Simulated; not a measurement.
# The hydrogen interstitial H_i (antibonding, by C) in SiC (P6_3mc) at charge +1, part 2 of 2

Aim: the structure, spin and electronic states of H_i (antibonding, by C) in SiC (P6_3mc) with charge +1. The model is a cell of 108 host atoms with 1 H put in.

Plane-wave PAW DFT, r2SCAN; relaxation and single points of a defect supercell at fixed charge in a uniform background.

So far: The starting structure; Geometry, r2SCAN.

### Step 3. Single point on the relaxed structure

Level of this step: plane-wave PAW DFT, r2SCAN; single point of a charged defect supercell on the structure relaxed with r2SCAN; PAW set soft_1.

The relaxed structure is kept and the sampling changed to a 2×2×2 shifted mesh. This run also reports how far each state near the gap is spread.

The sampling is now a 2×2×2 shifted mesh.

File qp1.point/input.yaml:

```yaml
crystal:
  checkpoint: "../qp1.relax.run"
  host: checkpoint
total_charge: 1
basis:
  ecutwfc: 500
  xc_grid: 2
hamiltonian:
  xc: r2scan
  pseudopotentials: { kind: paw, paw: { folder: soft_1 } }
kpoints:
  mp_grid: { grid: [2, 2, 2], shift: [0.5, 0.5, 0.5] }
scf:
  occupations: { method: fermi_dirac, width: 0.01 }
  max_iter: 80
output:
  forces: true
  eigenvalues: true
  charged_corrections:
    epsilon: [7.09, 7.09, 7.35]
    static_epsilon: [10.43, 10.43, 10.95]
    defect_position: [0.490717, 0.509283, 0.565909]
  eigenstates: { localisation: true }
  populations: true
  band_densities: [{ bands: [v1, v1] }, { bands: [c1, c1] }]
  write_density: true
  write_potential: true
  volumetric_format: npy
checkpoint:
  read: "../qp1.relax.run"
  write: "../qp1.point.run"
  compress: false
  write_wavefunctions: false
  write_every: 100000
```

Launch:

```console
$ dft run input.yaml --threads 8 --pin off --max-ram 15073MiB --backend cpu --events-out ev --progress --plain --runs-dir out
```

Numbers of over 12 decimals in the logs are rounded to 6 here.

Log:

```text
[...]
crystal.checkpoint: the structure is that of <dir>, a `relax` run, at its step 11: its result, under r2scan at a charge of 1 e; 109 atoms read, 0 with a starting moment; crystal.structure_sha256 for this input is
[...]
Crystal: 109 atoms, lattice volume = 1018.630 Å³
Basis set: ecut = 500 eV, 25889 PW (Γ), exchange–correlation on 144×144×216 points (8 copies of the dense FFT grid, shifted against one another)
Bands: 325, of which v1, the nominal top of the filled ones, is band 216 counted from 1 (215 counted from 0)
Symmetry: 1 space group operations
[...]
k-points: 4 of 8 (time reversal used)
[...]
SCF iter   6: F=-48150.275242 eV  HF=-48150.275242 eV  |F-HF|=8.01e-9  |Δ(HF+E_count)|=   1.45e-8  Δρ=1.26e-6  dr2=1.95e-8  dr2_τ=1.94e-9  ethr=2.31e-11  ⟨swp⟩=16.0  Hψ=10817  notcnv=0
SCF 1 converged in 6 iterations: F = -48150.275242 eV  dr2 = 1.95e-8
[...]
SCF converged after 6 iterations
Free energy (F): -48150.275242 eV
[...]
Internal energy: -48150.275242 eV  (E = F + TS)
E sigma→0 (E₀):  -48150.275242 eV
Fermi energy:    11.903057 eV
[...]
--- Forces (eV/Å), atoms counted from 1 ---
  atom   1  Si     0.05422123    -0.02961097     0.04104549
  atom   2  Si    -0.05168628     0.03349565     0.04638424
  [... 12 atoms left out ...]
  atom  15  Si     0.04716022    -0.03124481     0.04101696
  [... 7 atoms left out ...]
  atom  23  C     -0.01964872     0.00599219    -0.02939570
  [... 27 atoms left out ...]
  atom  51  Si     0.04866136    -0.02892678     0.05098772
  [... 1 atom left out ...]
  atom  53  Si     0.07248422     0.02396586     0.04025954
  [... 3 atoms left out ...]
  atom  57  C     -0.04682968     0.02964417    -0.05499221
  [... 1 atom left out ...]
  atom  59  C     -0.13630432     0.07502837    -0.02817834
  [... 3 atoms left out ...]
  atom  63  Si     0.05175481    -0.02505405     0.04130612
  [... 7 atoms left out ...]
  atom  71  C     -0.01935865     0.00684860    -0.03021837
  [... 29 atoms left out ...]
  atom 101  Si     0.02298158    -0.06408480     0.03523891
  [... 7 atoms left out ...]
  atom 109  H      0.04804418    -0.02859850     0.03087049
  max |Σ_I F_I| component: 8.34e-2 eV/Å
[...]
F Makov-Payne    = n/a  (the rows are of the electrons' constant alone; dft place-levels tells what screens the charge)
[...]
--- Band table (eV) ---
[...]
[... further k-points left out ...]
--- Löwdin populations: 109 sites ---
  site symbol       q [e]
     0     Si      2.8643
     1     Si      2.8647
  [... 12 atoms left out ...]
    14     Si      2.8940
  [... 7 atoms left out ...]
    22      C      5.0277
  [... 27 atoms left out ...]
    50     Si      2.8574
  [... 1 atom left out ...]
    52     Si      2.8582
  [... 3 atoms left out ...]
    56      C      5.0289
  [... 1 atom left out ...]
    58      C      5.0003
  [... 3 atoms left out ...]
    62     Si      2.8938
  [... 7 atoms left out ...]
    70      C      5.0278
  [... 29 atoms left out ...]
   100     Si      2.8595
  [... 7 atoms left out ...]
   108      H      0.6928
  spilling = 0.010589 (of n_electrons = 432.000000)
--- Band densities, each state counted as filled ---
  window                                       electrons  max residual (eV)  cut levels
  bands: [v1, v1]                               2.000000             2.5e-9           0
  bands: [c1, c1]                               2.000000             3.7e-4           0
```

Run time: 2.7 min. Hardware: 8 threads of Arm Neoverse N1, shared host; peak memory 7.5 GiB.

Under r2SCAN at a 2×2×2 shifted mesh the largest force component on this structure is 0.14 eV/Å, so it isn't at rest in these settings.

States next to the filling edge at the first k-point, on the run's own zero (eigenstates.tsv). The participation number counts the atoms that a state is spread over, of 109; bands count from 0.

| spin | band | energy (eV) | occupation | participation | largest share on | share |
| --- | --- | --- | --- | --- | --- | --- |
| both | 210 | 9.893 | 2.00 | 67.9 | C48 | 0.03 |
| both | 211 | 9.989 | 2.00 | 70.7 | C68 | 0.03 |
| both | 212 | 10.119 | 2.00 | 80.0 | C7 | 0.02 |
| both | 213 | 10.149 | 2.00 | 72.9 | C24 | 0.03 |
| both | 214 | 10.215 | 2.00 | 70.1 | C91 | 0.03 |
| both | 215 | 10.373 | 2.00 | 73.7 | C36 | 0.02 |
| both | 216 | 13.411 | 0.00 | 81.2 | Si51 | 0.03 |
| both | 217 | 13.464 | 0.00 | 90.5 | Si89 | 0.02 |
| both | 218 | 13.798 | 0.00 | 87.9 | Si16 | 0.02 |
| both | 219 | 13.838 | 0.00 | 84.6 | Si52 | 0.02 |
| both | 220 | 14.050 | 0.00 | 101.6 | Si89 | 0.02 |

Under r2SCAN at the first k-point of a 2×2×2 shifted mesh, the highest filled state is spread over 74 of 109 atoms, and the lowest empty one, 3.04 eV above it, is spread over 81 of 109 atoms.

Löwdin populations of the atoms near the centre, and their excess over far atoms of the same element, which can also hold differences between inequivalent host sites (the log counts sites from 0):

| atom | distance from the centre (Å) | electrons | excess |
| --- | --- | --- | --- |
| H109 | 0.10 | 0.693 | - |
| C59 | 1.01 | 5.000 | -0.028 |
| Si53 | 1.89 | 2.858 | -0.017 |
| Si101 | 1.89 | 2.860 | -0.016 |
| Si51 | 1.90 | 2.857 | -0.018 |
| C57 | 2.20 | 5.029 | 0.000 |
| C23 | 2.20 | 5.028 | -0.001 |
| C71 | 2.21 | 5.028 | -0.001 |

Smooth density of the highest filled band in the ac plane at fractional y = 0.509, through the centre, with atoms of Si and C and H within 0.45 Å of it.

Ten steps, logarithmic in the rise over the least value, from '0' (0.00 × 1e-2 Å⁻³) to '9' (2.56 × 1e-2 Å⁻³), each cell a mean:
```
4431000244420001344300013
0000011100000011100000111
1232023212320233213301232
2343133322431233223422332
1232011112320111112210111
4554100134542001245421002
5774311346753212456642113
5676431356765321456654213
3333212223332111223321122
1000134421001233200002443
2000146641001255310002565
3100135542101245310002465
1000012221000011100000122
0000011100000011000000110
0110023210100132101101332
1111034311110133111101342
1100012221000012210000122
5300014653100135542000356
7524568876335678764246788
6535788876347888764367888
3333345433333444333334444
3676420025775300246763101
7998631368997422579985314
7985421468864313689753225
```
Columns run along a (9.0 Å), rows up along c (14.7 Å). Atoms in or near the plane, at fractional coordinates: Si at (0.11, 0.83), Si at (0.11, 0.17), C at (0.11, 0.71), C at (0.11, 0.04), Si at (0.45, 0.83), Si at (0.44, 0.17), C at (0.45, 0.71), C at (0.45, 0.04), Si at (0.78, 0.83), Si at (0.78, 0.17), C at (0.78, 0.71), C at (0.78, 0.04), H at (0.48, 0.57).

Smooth density of the lowest empty band in the ac plane at fractional y = 0.509, through the centre, with atoms of Si and C and H within 0.45 Å of it.

Ten steps, logarithmic in the rise over the least value, from '_' (0.01 × 1e-2 Å⁻³) to '@' (1.31 × 1e-2 Å⁻³), each cell a mean:
```
--::::::--==----::....--==++****++==::..::----====
========----::----==++++++++++==========--::::----
--++++++==--....--++****++==::..::--++++++==::__::
==----++**++====--====++**##******++====++++++====
##**==**####******++--##%%@@@@@@%%%%**==##########
##**++####%%####**++++**%%@@@@@@@@%%****######%%##
####**##%%####**++**##%%%%%%@@@@%%**++##%%%%######
******++++++****++**####**++++****++++**##******++
==----::--**%%%%**========**######**++==--++####**
::......--++****++==--++**++**++====--::::--++++==
======++**####==--==**%%@@@@%%##++--::==++**##****
########%%%%##****%%%%%%%%%%##****++**##%%%%%%####
##%%%%####**==++##%%@@%%%%##==--++**########**==**
++****++==--::--++**######**++====++++++++++----==
....::::::........::------------::....::::::......
==--::::--------======++****++====--::::----------
++++======--::==******######++================--==
==++++======--==++********++====------======----==
++++======++++--==++**++==++****++----========++++
::::::::--====::::::::::::--==--::..::--::::::::--
::--====------======------::::::--======------::::
..::----::::::::::::------::....::--------::::....
--====--::..____..--++++==::____....::====--..__..
==++++++==----::--==****++============++++==------
```
Columns run along a (9.0 Å), rows up along c (14.7 Å). Atoms in or near the plane, at fractional coordinates: Si at (0.11, 0.83), Si at (0.11, 0.17), C at (0.11, 0.71), C at (0.11, 0.04), Si at (0.45, 0.83), Si at (0.44, 0.17), C at (0.45, 0.71), C at (0.45, 0.04), Si at (0.78, 0.83), Si at (0.78, 0.17), C at (0.78, 0.71), C at (0.78, 0.04), H at (0.48, 0.57).

Valence density in the ac plane at fractional y = 0.509, through the centre, with atoms of Si and C and H within 0.45 Å of it. It is the smooth field of the valence electrons, not physical close to the nuclei.

Ten even steps from '_' (0.1 e/Å³) to '@' (1.6 e/Å³), each cell a mean:
```
..........________........________........________
__________________________________________________
..........______..........________..........______
............__..............____..............__..
..........________........________..........______
::--++==::______..--====::..____..::==++--..______
++%%@@%%++::....--##@@@@**--....--**@@@@##==::..::
++##%%##++--..::==**%%%%**==....--**##%%##==::..--
::......::......::::..::::::..............::......
..______..::----..____..======--..________..----::
::______::++%%**--..__--%%@@@@##==..____..--##%%++
::______::++##**--..__..::==##**--..____..--**##++
__________......__________........________........
__________________________________________________
__________..::....________........________....::..
..______..::::::..______....::::....______..::::::
__________........________........________........
..______..::----..______..::----::..______::----::
--::..::--**##**==::....--++####++--....::==####**
==::..::==******++--....==++****++--....--++******
::......::......::......::........::......::......
..--++--..______..--====::________::====--..______
--##@@##--..____::**@@%%==..____..==%%@@**::____..
--**%%**--..__..::++%%##==::____..==##%%++::..__..
```
Columns run along a (9.0 Å), rows up along c (14.7 Å). Atoms in or near the plane, at fractional coordinates: Si at (0.11, 0.83), Si at (0.11, 0.17), C at (0.11, 0.71), C at (0.11, 0.04), Si at (0.45, 0.83), Si at (0.44, 0.17), C at (0.45, 0.71), C at (0.45, 0.04), Si at (0.78, 0.83), Si at (0.78, 0.17), C at (0.78, 0.71), C at (0.78, 0.04), H at (0.48, 0.57).

From the caveats of place-levels on the r2SCAN run of this state at a 2×2×2 shifted mesh, each cut to its opening words:

- charge +1: how wide its charge is, is not read beside other atoms or cores, and a band state would take no correction

### Step 4. What came out

```
charge                                                                 : +1
total moment                                                           : none, the run has no spin polarisation
energy gained in the first finished relaxation of this state as set up : 5.32 eV, from the start as set up
largest displacement from the places given at the start                : 0.11 Å
neighbours of H109                                                     : C 1.10, Si 1.91, Si 1.92, Si 1.93, C 2.13, C 2.14, C 2.16 Å
highest filled state at the first k-point                              : spread over 74 of 109 atoms
lowest empty state at the first k-point                                : 3.04 eV above it, spread over 81 of 109 atoms
```

In words: At charge +1 the cell relaxes by 5.32 eV from its start (a figure that depends in part on that start) in its first finished relaxation; after the last one (r2SCAN) atoms stand up to 0.11 Å from the places given at the start; at the first k-point the highest filled state is spread over 74 of 109 atoms and the lowest empty one lies 3.04 eV above it. place-levels (r2SCAN) holds charge +1 at 0 μB, and puts (+1/0) at 2.41 eV (with band filling) (no change of the lowest state) above the valence top, with a gap of 2.36 eV. The energy fell by 5.322 eV from the randomly displaced start; against the sites as typed, Si51 ends farthest off, by 0.11 Å, once the mean shift is taken out. Against a neutral run at the same places, place-levels reads the difference in charge as wide (3.49 Å where it is widest against the cell, wide from 1.34 Å); the carrier so read can be that of either run. Limits: the images are only 9.0 Å apart; r2SCAN makes the gap too small and tends to spread out bound carriers; force components of up to 0.14 eV/Å remain in a run at the final settings.

[Logs are printed without paths, hosts, clocks, repeated set-up lines and the standing remarks that a program may print on its own settings, such as how far it seeks lower states.]

[Hosts, paths, dates, database ids (printed as entryN), source tags and the programs' standing remarks are cut or masked in the printed files.]

[A defect's name tells the site on which it was built; relaxed atoms can leave that site.]

[For some hosts the program warned that the k-mesh of the response run may be too coarse for force constants and the static dielectric constant; such warnings are not shown here.]
